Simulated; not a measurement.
# Angle-resolved view of bilayer Bi2Se3, part 2 of 3

Wanted: the bands by layer, the work function or ionisation potential, and valence spectra of bilayer Bi2Se3.

DFT, PBEsol, plane-wave PAW, default files, scalar-relativistic (the session's first sound run).

So far, gap on the k-mesh (eV): step 2 (the crystal that the slab is cut from) 0.137.

## Step 3: Relaxation

System of this step: Bi2Se3. The cell holds 10 atoms: 6 Se and 4 Bi. Cell: a = 4.143 Å, b = 4.143 Å, c = 31.512 Å, α = 90.0°, β = 90.0°, γ = 120.0°. It derives from Bi2Se3. How the cell was made: sheets cut from a layered crystal; 2 sheets. Regions: L1, 1 atom (1 Se); L2, 1 atom (1 Bi); L3, 1 atom (1 Se); mid, 2 atoms (2 Se); rest, 5 atoms (3 Bi and 2 Se). Vacuum lies along c.

The cut or typed positions aren't at rest, and spectra shift with geometry, so the relaxation comes first. A dispersion term is on, which sets the spacing of the sheets.

input.yaml reads:

```yaml
crystal:
  lattice:
    - [4.143, 0.0, 0.0]
    - [-2.0715, 3.587943248, 0.0]
    - [0.0, 0.0, 31.5115175999]
  atoms:
    - { symbol: Se, position: [0.0, 0.0, 0.761991787] }
    - { symbol: Bi, position: [0.666666667, 0.333333333, 0.712767986] }
    - { symbol: Se, position: [0.333333333, 0.666666667, 0.651457849] }
    - { symbol: Bi, position: [0.0, 0.0, 0.590147712] }
    - { symbol: Se, position: [0.666666667, 0.333333333, 0.540923911] }
    - { symbol: Se, position: [0.333333333, 0.666666667, 0.459076089] }
    - { symbol: Bi, position: [0.0, 0.0, 0.409852288] }
    - { symbol: Se, position: [0.666666667, 0.333333333, 0.348542151] }
    - { symbol: Bi, position: [0.333333333, 0.666666667, 0.287232014] }
    - { symbol: Se, position: [0.0, 0.0, 0.238008213] }
kpoints:
  mp_grid: { grid: [6, 6, 1] }
scf:
  occupations: { method: fermi_dirac, width: 0.02 }
  n_extra_bands: 10
hamiltonian:
  xc: pbesol
  pseudopotentials: { kind: paw }
  dispersion: d3bj
output:
  forces: true
  write_potential: true
  volumetric_format: []
relax:
  f_tol: 0.03
  max_steps: 45
```

Started as:

```
dft run input.yaml --threads 4 --pin off --max-ram 12288MiB --backend cpu --events-out ev --progress --plain --runs-dir out
```

Numbers of over 12 decimals in the logs are rounded to 6 here.

Output:

```text
[...]
Crystal: 10 atoms, lattice volume = 468.414 Å³
Basis set: ecut = 420 eV, 9021 PW (Γ), exchange–correlation on 60×60×432 points (8 copies of the dense FFT grid, shifted against one another)
Bands: 88, of which v1, the nominal top of the filled ones, is band 78 counted from 1 (77 counted from 0)
Symmetry: 12 space group operations
[...]
k-points: 7 of 36
[...]
SCF iter   1: F=—  HF=-81520.223661 eV  |F-HF|=—  |Δ(HF+E_count)|=         —  Δρ=2.48e-3  dr2=8.27e-2  ethr=1.77e-3  ⟨swp⟩=7.4  Hψ=2491  notcnv=0
[...]
SCF iter   7: F=-81520.207777 eV  HF=-81520.207775 eV  |F-HF|=1.93e-6  |Δ(HF+E_count)|=   2.25e-5  Δρ=1.51e-5  dr2=2.08e-6  ethr=1.44e-8  ⟨swp⟩=12.3  Hψ=6343  notcnv=0
SCF 1 converged in 7 iterations: F = -81520.207777 eV  dr2 = 2.08e-6
[...]
relax step   1: F+E_penalty+E_count = -81520.20777737 eV  Δ(F+E_penalty+E_count) = +0.000e0 eV  max|allowed force component| = 2.040e-1 eV/Å  Δτ_max = 0.0000 Å  (7 SCF iters, dr2 threshold 2.25e-5 eV, accepted)
[...]
iter 1 solved again at ethr=8.67e-5 eV; its pass at ethr=3.10e-3 eV (dr2=1.35e-1 eV) is discarded
[...]
SCF iter   7: F=-81520.245260 eV  HF=-81520.245259 eV  |F-HF|=9.98e-7  |Δ(HF+E_count)|=   1.31e-5  Δρ=2.09e-5  dr2=1.84e-6  ethr=1.67e-9  ⟨swp⟩=10.3  Hψ=5603  notcnv=0
SCF 2 converged in 7 iterations: F = -81520.245260 eV  dr2 = 1.84e-6
relax step   2: F+E_penalty+E_count = -81520.24526049 eV  Δ(F+E_penalty+E_count) = -3.748e-2 eV  max|allowed force component| = 3.020e-1 eV/Å  Δτ_max = 0.1902 Å  (7 SCF iters, dr2 threshold 2.60e-6 eV, accepted)
SCF iter   1: F=—  HF=-81520.302668 eV  |F-HF|=—  |Δ(HF+E_count)|=         —  Δρ=4.84e-3  dr2=1.74e-1  ethr=1.62e-3  ⟨swp⟩=6.1  Hψ=1612  notcnv=0  defer=3
[...]
SCF iter   7: F=-81520.283166 eV  HF=-81520.283165 eV  |F-HF|=8.41e-7  |Δ(HF+E_count)|=   2.17e-5  Δρ=2.76e-5  dr2=2.95e-6  ethr=3.65e-9  ⟨swp⟩=10.6  Hψ=5794  notcnv=0
SCF 3 converged in 7 iterations: F = -81520.283166 eV  dr2 = 2.95e-6
relax step   3: F+E_penalty+E_count = -81520.28316618 eV  Δ(F+E_penalty+E_count) = -3.791e-2 eV  max|allowed force component| = 6.942e-2 eV/Å  Δτ_max = 0.1937 Å  (7 SCF iters, dr2 threshold 5.70e-6 eV, accepted)
SCF iter   1: F=—  HF=-81520.286614 eV  |F-HF|=—  |Δ(HF+E_count)|=         —  Δρ=1.32e-3  dr2=1.02e-2  ethr=7.84e-5  ⟨swp⟩=5.9  Hψ=1395  notcnv=0  defer=20
[...]
SCF iter   8: F=-81520.285597 eV  HF=-81520.285597 eV  |F-HF|=1.68e-8  |Δ(HF+E_count)|=   1.34e-7  Δρ=1.68e-6  dr2=1.20e-8  ethr=6.41e-11  ⟨swp⟩=10.7  Hψ=4657  notcnv=0
SCF 4 converged in 8 iterations: F = -81520.285597 eV  dr2 = 1.20e-8
relax step   4: F+E_penalty+E_count = -81520.28559701 eV  Δ(F+E_penalty+E_count) = -2.431e-3 eV  max|allowed force component| = 1.767e-2 eV/Å  Δτ_max = 0.0461 Å  (8 SCF iters, accepted)
NSCF: frozen V_eff on 7 k-points
the band table was solved once a step of the walk had ended and its energy, with any forces and stress, was formed, with the checks that follow a solve (2742 applications of the Hamiltonian). They found nothing against the state; the energy, forces and stress were not computed again (output.eigenvalues in the input reference)
SCF converged after 8 iterations
Free energy (F): -81520.285597 eV
[...]
Internal energy: -81520.285596 eV  (E = F + TS)
E sigma→0 (E₀):  -81520.285597 eV
Entropy (-TS):   -0.000001 eV (-0.000 meV/atom)
Fermi energy:    3.158323 eV
[...]
--- Forces (eV/Å), atoms counted from 1 ---
  atom   1  Se     0.00000000     0.00000000    -0.00203921
  atom   2  Bi     0.00000000    -0.00000000     0.00084080
  atom   3  Se    -0.00000000     0.00000000    -0.00463491
  atom   4  Bi     0.00000000     0.00000000     0.00418393
  atom   5  Se     0.00000000    -0.00000000    -0.01766959
  atom   6  Se    -0.00000000     0.00000000     0.01766959
  atom   7  Bi     0.00000000    -0.00000000    -0.00418393
  atom   8  Se     0.00000000    -0.00000000     0.00463491
  atom   9  Bi     0.00000000     0.00000000    -0.00084080
  atom  10  Se     0.00000000    -0.00000000     0.00203921
  max |Σ_I F_I| component: 3.90e-17 eV/Å
--- Band table (eV; the first three rows and the last of 7) ---
  k-point 0: bands = [... 74 lower, 1.9844, 2.1139, 2.1589, 2.9528, 3.3634, 3.8310, 4.5880, 4.5880, ... 6 higher]
  k-point 1: bands = [... 74 lower, 2.0970, 2.3761, 2.6424, 2.8381, 4.1163, 4.4480, 4.9664, 4.9825, ... 6 higher]
  k-point 2: bands = [... 74 lower, 1.9413, 2.0428, 2.2948, 2.7731, 4.2149, 4.7139, 5.2635, 5.4868, ... 6 higher]
  k-point 6: bands = [... 74 lower, 1.9612, 2.4048, 2.4048, 2.6981, 5.1057, 5.1057, 5.6418, 5.9925, ... 6 higher]
--- Relaxed structure (4 steps of the walk, 4 accepted, 0 SCFs on fresh bases) ---
  F+E_penalty+E_count = -81520.28559701 eV   max|allowed force component| = 1.767e-2 eV/Å
  atoms:
    - { symbol: Se, position: [-2.5924141964115726e-18, 0, 0.752782] }
    - { symbol: Bi, position: [0.666667, 0.333333, 0.704067] }
    - { symbol: Se, position: [0.333333, 0.666667, 0.644296] }
    - { symbol: Bi, position: [-1.4096163323250562e-18, 0, 0.585140] }
    - { symbol: Se, position: [0.666667, 0.333333, 0.535936] }
    - { symbol: Se, position: [0.333333, 0.666667, 0.464064] }
    - { symbol: Bi, position: [1.4096163323250564e-18, 0, 0.414860] }
    - { symbol: Se, position: [0.666667, 0.333333, 0.355704] }
    - { symbol: Bi, position: [0.333333, 0.666667, 0.295933] }
    - { symbol: Se, position: [2.5924141964115722e-18, 0, 0.247218] }
```

Wall time 18 s (4 threads of Arm Neoverse V1, shared host); peak memory 1.3 GiB; 68 s of CPU time.

Relaxation path:

| step | energy less that of the first step (eV) | largest force component (eV/Å) |
| --- | --- | --- |
| 1 | 0.0000 | 0.2040 |
| 2 | -0.0375 | 0.3020 |
| 3 | -0.0754 | 0.0694 |
| 4 | -0.0778 | 0.0177 |

Forces are held to the 12 operations that the run works with; a distortion that breaks them can't arise in this run.

The atoms that moved most (Å):

| atom | dx | dy | dz | length |
| --- | --- | --- | --- | --- |
| Se1 | 0.000 | 0.000 | -0.290 | 0.290 |
| Se10 | 0.000 | 0.000 | 0.290 | 0.290 |
| Bi9 | 0.000 | 0.000 | 0.274 | 0.274 |
| Bi2 | 0.000 | 0.000 | -0.274 | 0.274 |
| Se3 | 0.000 | 0.000 | -0.226 | 0.226 |
| Se8 | 0.000 | 0.000 | 0.226 | 0.226 |
| Bi7 | 0.000 | 0.000 | 0.158 | 0.158 |
| Bi4 | 0.000 | 0.000 | -0.158 | 0.158 |

This step gave:

```yaml
free_energy: -81520.2856 eV
fermi_energy: 3.158 eV
gap_on_the_k_mesh: 0.4106 eV
ionisation_potential_upper_face: 5.749 eV
upper_vacuum_level_less_the_lowest_empty_level_kohn_sham_affinity: 5.338 eV
ionisation_potential_lower_face: 5.749 eV
```

The relaxation ends 7.8 meV an atom lower, with a largest force component of 0.018 eV/Å.

## Step 4: Layer-resolved bands, DOS and potential

The main run: bands along the zone's path, each state's share in the top and middle regions, the DOS and the planar potential.

input.yaml reads:

```yaml
crystal:
  lattice:
    - [4.1430000001, 0.0, 0.0]
    - [-2.0715, 3.5879432479, 0.0]
    - [0.0, 0.0, 31.5115175999]
  atoms:
    - { symbol: Se, position: [0.0, 0.0, 0.7527817573] }
    - { symbol: Bi, position: [0.6666666667, 0.3333333333, 0.7040665306] }
    - { symbol: Se, position: [0.3333333333, 0.6666666667, 0.6442964828] }
    - { symbol: Bi, position: [0.0, 0.0, 0.5851397899] }
    - { symbol: Se, position: [0.6666666667, 0.3333333333, 0.5359361815] }
    - { symbol: Se, position: [0.3333333333, 0.6666666667, 0.4640638185] }
    - { symbol: Bi, position: [0.0, 0.0, 0.4148602101] }
    - { symbol: Se, position: [0.6666666667, 0.3333333333, 0.3557035172] }
    - { symbol: Bi, position: [0.3333333333, 0.6666666667, 0.2959334694] }
    - { symbol: Se, position: [0.0, 0.0, 0.2472182427] }
kpoints:
  mp_grid: { grid: [6, 6, 1] }
scf:
  occupations: { method: fermi_dirac, width: 0.02 }
  n_extra_bands: 16
hamiltonian:
  xc: pbesol
  pseudopotentials: { kind: paw }
output:
  forces: true
  write_potential: true
  volumetric_format: []
  efg: { contact_densities: true }
  dos:
    projected: true
    de: 0.05
    e_range: [-30, 12]
    method: { smearing: { sigma: 0.12, scheme: gaussian } }
  eigenstates:
    kpoints:
      - [0.33333333, 0.33333333, 0.0]
      - [0.31666667, 0.31666667, 0.0]
      - [0.3, 0.3, 0.0]
      - [0.28333333, 0.28333333, 0.0]
      - [0.26666667, 0.26666667, 0.0]
      - [0.25, 0.25, 0.0]
      # [... 40 more points ...]
      - [0.36666667, 0.26666667, 0.0]
      - [0.35, 0.3, 0.0]
    e_range: [-8.0, 6.0]
    unfold:
      supercell_matrix: [[1, 0, 0], [0, 1, 0], [0, 0, 1]]
      layers:
        axis: 3
        edges: [0.12028, 0.325818, 0.421399, 0.578601, 0.674181, 0.879719]
```

Output:

```text
[...]
Crystal: 10 atoms, lattice volume = 468.414 Å³
Basis set: ecut = 420 eV, 9021 PW (Γ), exchange–correlation on 60×60×432 points (8 copies of the dense FFT grid, shifted against one another)
Bands: 94, of which v1, the nominal top of the filled ones, is band 78 counted from 1 (77 counted from 0)
Symmetry: 12 space group operations
[...]
k-points: 7 of 36
[...]
SCF iter   1: F=—  HF=-81516.908630 eV  |F-HF|=—  |Δ(HF+E_count)|=         —  Δρ=2.52e-3  dr2=1.05e-1  ethr=1.77e-3  ⟨swp⟩=7.1  Hψ=2656  notcnv=0  defer=21
[...]
SCF iter   9: F=-81516.890909 eV  HF=-81516.890909 eV  |F-HF|=1.55e-8  |Δ(HF+E_count)|=   2.60e-7  Δρ=1.59e-6  dr2=3.67e-8  ethr=6.41e-11  ⟨swp⟩=20.1  Hψ=6066  notcnv=0
SCF 1 converged in 9 iterations: F = -81516.890909 eV  dr2 = 3.67e-8
[...]
SCF converged after 9 iterations
Free energy (F): -81516.890909 eV
[...]
Internal energy: -81516.890908 eV  (E = F + TS)
E sigma→0 (E₀):  -81516.890909 eV
Entropy (-TS):   -0.000001 eV (-0.000 meV/atom)
Fermi energy:    3.158263 eV
[...]
--- Forces (eV/Å), atoms counted from 1 ---
  atom   1  Se     0.00000000     0.00000000     0.07740556
  atom   2  Bi     0.00000000     0.00000000     0.08836927
  atom   3  Se     0.00000000    -0.00000000     0.02295332
  atom   4  Bi     0.00000000     0.00000000     0.02229876
  atom   5  Se     0.00000000     0.00000000    -0.01991720
  atom   6  Se     0.00000000    -0.00000000     0.01991720
  atom   7  Bi    -0.00000000     0.00000000    -0.02229876
  atom   8  Se    -0.00000000     0.00000000    -0.02295332
  atom   9  Bi     0.00000000    -0.00000000    -0.08836927
  atom  10  Se    -0.00000000     0.00000000    -0.07740556
  max |Σ_I F_I| component: 2.78e-17 eV/Å
[...]
atom   1  Se V_zz =    -4.903827   η = 0.0000   by run symmetry: allowed
            electrostatic potential = -4705.529470 V   contact ρ = 262407.433244 e/Å³
  atom   2  Bi V_zz =    -1.531498   η = 0.0000   by run symmetry: allowed
            electrostatic potential = -17821.717089 V   contact ρ = 17884221.743054 e/Å³
  atom   3  Se V_zz =    +5.718624   η = 0.0000   by run symmetry: allowed
            electrostatic potential = -4705.492417 V   contact ρ = 262403.638785 e/Å³
  atom   4  Bi V_zz =    +0.801639   η = 0.0000   by run symmetry: allowed
            electrostatic potential = -17821.725488 V   contact ρ = 17884208.410546 e/Å³
  atom   5  Se V_zz =    +0.178510   η = 0.0000   by run symmetry: allowed
            electrostatic potential = -4705.362765 V   contact ρ = 262412.526566 e/Å³
  atom   6  Se V_zz =    +0.178510   η = 0.0000   by run symmetry: allowed
            electrostatic potential = -4705.362765 V   contact ρ = 262412.526566 e/Å³
  atom   7  Bi V_zz =    +0.801639   η = 0.0000   by run symmetry: allowed
            electrostatic potential = -17821.725488 V   contact ρ = 17884208.410546 e/Å³
  atom   8  Se V_zz =    +5.718624   η = 0.0000   by run symmetry: allowed
            electrostatic potential = -4705.492417 V   contact ρ = 262403.638785 e/Å³
  atom   9  Bi V_zz =    -1.531498   η = 0.0000   by run symmetry: allowed
            electrostatic potential = -17821.717089 V   contact ρ = 17884221.743054 e/Å³
  atom  10  Se V_zz =    -4.903827   η = 0.0000   by run symmetry: allowed
            electrostatic potential = -4705.529470 V   contact ρ = 262407.433244 e/Å³
--- Band table (eV; the first three rows and the last of 7) ---
  k-point 0: bands = [... 74 lower, 1.9843, 2.1138, 2.1588, 2.9527, 3.3634, 3.8309, 4.5879, 4.5879, ... 12 higher]
  k-point 1: bands = [... 74 lower, 2.0969, 2.3761, 2.6424, 2.8380, 4.1162, 4.4479, 4.9664, 4.9824, ... 12 higher]
  k-point 2: bands = [... 74 lower, 1.9412, 2.0427, 2.2948, 2.7730, 4.2149, 4.7138, 5.2634, 5.4868, ... 12 higher]
  k-point 6: bands = [... 74 lower, 1.9611, 2.4048, 2.4048, 2.6981, 5.1056, 5.1056, 5.6418, 5.9924, ... 12 higher]
```

It took 39 s on 4 threads; peak memory 1.9 GiB; 2.5 min of CPU time.

Numbers from this step:

```yaml
free_energy: -81516.8909 eV
share_of_occupied_states_in_no_projected_shell: 0.0038 of the occupied states in the window
ionisation_potential_upper_face: 5.686 eV
ionisation_potential_lower_face: 5.686 eV
gap_on_the_path: 0.3476 eV
```

A(k,E), total over k along the path and E. Zero: valence-band maximum.

Ten even steps from '0' (0.0 eV⁻¹) to '9' (12.5 eV⁻¹), each cell a mean:
```
443332100000000001232222223344
222222321000000012233333443222
011121133210000233222222222100
432223223455455323333222111234
223333332212322344332222333322
111112334334443321111111122111
000000011231112221111111100000
000000000012221000000000000000
000000000011111111100000000000
333333444432123322112211222223
122223221246764454433333323321
222221235568986433332333322112
111112344454345653333222222221
322234333420002344443322222233
123443233100000122234555432211
333212320000000002111122244333
433442100000000000111000000234
211000000000000000001211122212
000000000000000000000000000000
000000000000000000000000000000
000000000000000000000000000000
000000000000000000000000000000
```
Columns: k along the path (Å⁻¹) from 0 to 2.39; rows upwards: E (eV) from -7.49 to 4.92.

A(k,E), top over k along the path and E. Zero: valence-band maximum.

Values in eV⁻¹, 12 rows by 16 columns, each cell a mean:
```
0.82 0.68 0.61 0.49 0.12 0.05 0.06 0.05 0.08 0.41 0.72 0.76 0.74 0.79 0.71 0.81
0.58 0.52 0.62 0.61 0.92 0.70 0.43 0.54 0.73 0.76 0.74 0.67 0.66 0.59 0.52 0.57
0.69 0.91 0.93 0.94 0.75 0.79 1.01 0.91 1.00 0.87 0.66 0.60 0.60 0.69 0.87 0.71
0.05 0.05 0.09 0.25 0.53 0.74 0.60 0.69 0.51 0.40 0.37 0.38 0.38 0.30 0.10 0.05
0.10 0.08 0.09 0.15 0.21 0.20 0.33 0.27 0.24 0.20 0.15 0.07 0.06 0.07 0.11 0.10
0.59 0.67 0.77 0.81 0.77 1.19 1.58 1.31 1.03 0.86 0.68 0.67 0.65 0.64 0.69 0.62
0.49 0.53 0.52 0.80 1.29 1.48 1.47 1.59 1.28 1.04 0.96 0.82 0.80 0.75 0.51 0.48
0.79 0.85 1.03 0.88 0.76 0.38 0.07 0.18 0.59 0.80 0.89 1.00 1.02 0.88 0.84 0.79
0.86 0.71 0.65 0.54 0.17 0.02 0.02 0.02 0.08 0.32 0.37 0.41 0.46 0.61 0.75 0.85
0.37 0.35 0.15 0.03 0.01 0.01 0.01 0.01 0.01 0.03 0.18 0.26 0.26 0.27 0.30 0.35
0.02 0.02 0.01 0.01 0.01 0.01 0.01 0.01 0.01 0.01 0.01 0.02 0.02 0.02 0.02 0.02
0.01 0.01 0.01 0.01 0.00 0.00 0.00 0.00 0.00 0.00 0.01 0.01 0.01 0.01 0.01 0.01
```
Columns: k along the path (Å⁻¹) from 0 to 2.39; rows upwards: E (eV) from -7.49 to 4.92.

A(k,E), middle over k along the path and E. Zero: valence-band maximum.

Ten even steps from '0' (0.01 eV⁻¹) to '9' (3.77 eV⁻¹), each cell a mean:
```
432222000000000001121111112334
112111320000000001222222233211
000111122200000222122222211100
332222213343334222322222111223
223332232112221233322222322222
111112223333333321111111122111
000000011221112211111111100000
000000000012221000000000000000
000000000122222111100000000000
333334444431012321112222222223
112122221235554444333333222321
111221124557985333222222221111
112111334456565543433222222211
322233342441003344433333322233
123343223200000122234544432211
332211331000000012111122344333
333333100000000000110000000333
221000000000000000001111111122
000000000000000000000000000000
000000000000000000000000000000
000000000000000000000000000000
000000000000000000000000000000
```
Columns: k along the path (Å⁻¹) from 0 to 2.39; rows upwards: E (eV) from -7.49 to 4.92.

Peaks of A(k,E) at the labelled points: for each region the eleven nearest the zero at most, each over 6 % of that point's highest, and the highest may be left out; weight and spread sum the levels within three half widths or 0.3 eV, so near peaks share levels. Peaks of the spectral function, the first 40 of 99 rows:

| point | weight on | E (eV) | A (1/eV) | weight near the peak | rms spread of levels (eV) |
| --- | --- | --- | --- | --- | --- |
| K | total | -3.67 | 8.448 | 2 | 0 |
| K | total | -2.81 | 5.354 | 3 | 0.096 |
| K | total | -2.63 | 8.969 | 4 | 0.164 |
| K | total | -2.37 | 4.983 | 3 | 0.122 |
| K | total | -1.53 | 8.177 | 2 | 0 |
| K | total | -0.99 | 4.52 | 1 | 0 |
| K | total | -0.55 | 8.413 | 3 | 0.138 |
| K | total | -0.25 | 4.664 | 3 | 0.138 |
| K | total | 2.15 | 8.118 | 2 | 0 |
| K | total | 2.69 | 4.717 | 1 | 0 |
| K | total | 3.05 | 9.936 | 3 | 0.047 |
| K | top | -3.67 | 2.041 | 0.493 | 0 |
| K | top | -2.83 | 1.437 | 0.668 | 0.101 |
| K | top | -2.63 | 1.777 | 0.976 | 0.182 |
| K | top | -2.37 | 1.424 | 0.681 | 0.129 |
| K | top | -1.53 | 1.627 | 0.398 | 0 |
| K | top | -0.99 | 0.793 | 0.173 | 0 |
| K | top | -0.55 | 1.6 | 0.507 | 0.125 |
| K | top | -0.25 | 0.618 | 0.507 | 0.125 |
| K | top | 2.15 | 1.712 | 0.421 | 0 |
| K | top | 2.69 | 1.086 | 0.231 | 0 |
| K | top | 3.05 | 2.319 | 0.726 | 0.048 |
| K | middle | -3.67 | 2.699 | 0.65 | 0 |
| K | middle | -2.81 | 1.604 | 0.997 | 0.092 |
| K | middle | -2.63 | 3.093 | 1.219 | 0.148 |
| K | middle | -2.37 | 1.219 | 0.934 | 0.11 |
| K | middle | -1.53 | 1.904 | 0.462 | 0 |
| K | middle | -0.99 | 1.201 | 0.265 | 0 |
| K | middle | -0.55 | 2.304 | 0.899 | 0.143 |
| K | middle | -0.25 | 1.601 | 0.899 | 0.143 |
| K | middle | 2.15 | 2.116 | 0.52 | 0 |
| K | middle | 2.69 | 1.498 | 0.328 | 0 |
| K | middle | 3.05 | 2.61 | 0.802 | 0.048 |
| Γ | total | -1.81 | 15.5 | 8 | 0.123 |
| Γ | total | -1.69 | 14.65 | 8 | 0.123 |
| Γ | total | -1.53 | 16.23 | 10 | 0.175 |
| Γ | total | -1.33 | 11.76 | 7 | 0.179 |
| Γ | total | -1.09 | 12.29 | 7 | 0.175 |
| Γ | total | -0.97 | 12.71 | 6 | 0.118 |
| Γ | total | -0.83 | 10.47 | 6 | 0.118 |

The DOS has structure finer than the step of the table below, so its rows give means over 2 eV, whole bins alone (the curve runs from -24.6 to 5.38 eV). Peaks (eV: height): total -22.7: 168; Se 4p -2.4: 8.71, -1.6: 7.33, -1.0: 11.3, -0.6: 8.32; Se 4s -12.1: 11.4, -10.0: 1.68; Bi 6p 2.0: 6.03, 2.3: 6.01, 2.8: 5.15, 4.1: 5.22; Bi 6s -13.4: 1.24, -12.7: 1.22, -10.4: 4.68, -10.0: 5.45.

DOS against E, zero at the valence-band maximum; means over each step; values in states/eV/cell:

| E (eV) | total | Se 4p | Se 4s | Bi 6p | Bi 6s | Bi 5d |
| --- | --- | --- | --- | --- | --- | --- |
| -22 | 20.0 | 0.0202 | 0.0120 | 0.00168 | 1.2e-4 | 19.9 |
| -20 | 0 | 0 | 0 | 0 | 0 | 0 |
| -18 | 0 | 0 | 0 | 0 | 0 | 0 |
| -16 | 0 | 0 | 0 | 0 | 0 | 0 |
| -14 | 1.57 | 0.0637 | 0.909 | 0.136 | 0.458 | 7.0e-4 |
| -12 | 4.43 | 0.0746 | 3.49 | 0.440 | 0.407 | 0.0111 |
| -10 | 3.61 | 0.382 | 0.780 | 0.0525 | 2.39 | 0.00174 |
| -8 | 0.390 | 0.0271 | 0.154 | 0.00296 | 0.206 | 0 |
| -6 | 0.297 | 0.165 | 0.00510 | 0.124 | 7.3e-4 | 0 |
| -4 | 5.63 | 3.38 | 0.108 | 2.05 | 0.0493 | 0.00379 |
| -2 | 8.24 | 6.07 | 0.157 | 1.79 | 0.135 | 0.00989 |
| 0 | 3.90 | 3.24 | 0.0460 | 0.264 | 0.287 | 0.00456 |
| 2 | 5.80 | 1.83 | 0.241 | 3.44 | 0.0368 | 0.00184 |
| 4 | 6.50 | 2.21 | 0.0616 | 3.02 | 0.0177 | 4.3e-4 |

(Part 2 of 3 ends here.)

[Logs are printed without paths, hosts, clocks, repeated set-up lines and the standing remarks that a program may print on its own settings, such as how far it seeks lower states.]

[Hosts, paths, dates, database ids (printed as entryN), source tags and the programs' standing remarks are cut or masked in the printed files.]

[Maps of the electrostatic potential energy from the program leave out the sawtooth potential of an applied field or a dipole correction, so their vacuum need not be flat; work functions include it.]
